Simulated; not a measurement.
Computed results, one entry a study.

```
! title: Lattice dynamics of HfO2 (Fm-3m)
! method: DFT LDA, scalar-relativistic, plane waves, PAW; PAW set soft_1
! program: unnamed code
! settings of one run: cutoff 420 eV, 8×8×8 k-mesh, 4×4×4 q-mesh, fixed occupations, PAW set soft 1
! cost: 2 runs, 96 s in all on 4 threads of Arm Neoverse V2, shared host (the runs of this entry)
! notes: The program’s warnings: phonon interpolation lacks quadrupole term and vibrations at or below zero. The program warns that the interpolation holds no quadrupole term, so branches close to Γ can be off in this crystal. Spin-orbit coupling is left out, which can matter for the heavy elements here. The PAW files were made for PBE and serve the other functionals too. With the macroscopic field of the longitudinal modes the top of the zone-centre spectrum lies at 630 cm⁻¹, against 596 cm⁻¹ without it. These are harmonic frequencies at zero temperature: anharmonic shifts, linewidths and thermal expansion are left out.
! space group (within 0.01 Å): Fm-3m
! volume per atom: 10.4 Å³
! gap on the k-mesh: 3.66 eV
! highest optical mode at the zone centre (no LO-TO term): 596 cm⁻¹
! top of the zone-centre spectrum with the field: 630 cm⁻¹
! lowest optical zone-centre mode: 248 cm⁻¹
! mean high-frequency dielectric constant: 5.40
! mean static dielectric constant: 34.8
! largest Born charge (third of the trace): 5.59 e
! lowest mode on the q mesh (acoustic modes at Γ apart): -218 cm⁻¹
! highest frequency on the path or at a solved wavevector: 707 cm⁻¹
! imaginary modes on the 4×4×4 q mesh: yes
CELL_PARAMETERS angstrom
0.00000 2.50087 2.50087
2.50087 0.00000 2.50087
2.50087 2.50087 0.00000
ATOMIC_POSITIONS crystal
Hf 0.00000 0.00000 0.00000
O 0.25000 0.25000 0.25000
O 0.75000 0.75000 0.75000
```

[Logs are printed without paths, hosts, clocks, repeated set-up lines and the standing remarks that a program may print on its own settings, such as how far it seeks lower states.]

[Hosts, paths, dates, database ids (printed as entryN), source tags and the programs' standing remarks are cut or masked in the printed files.]
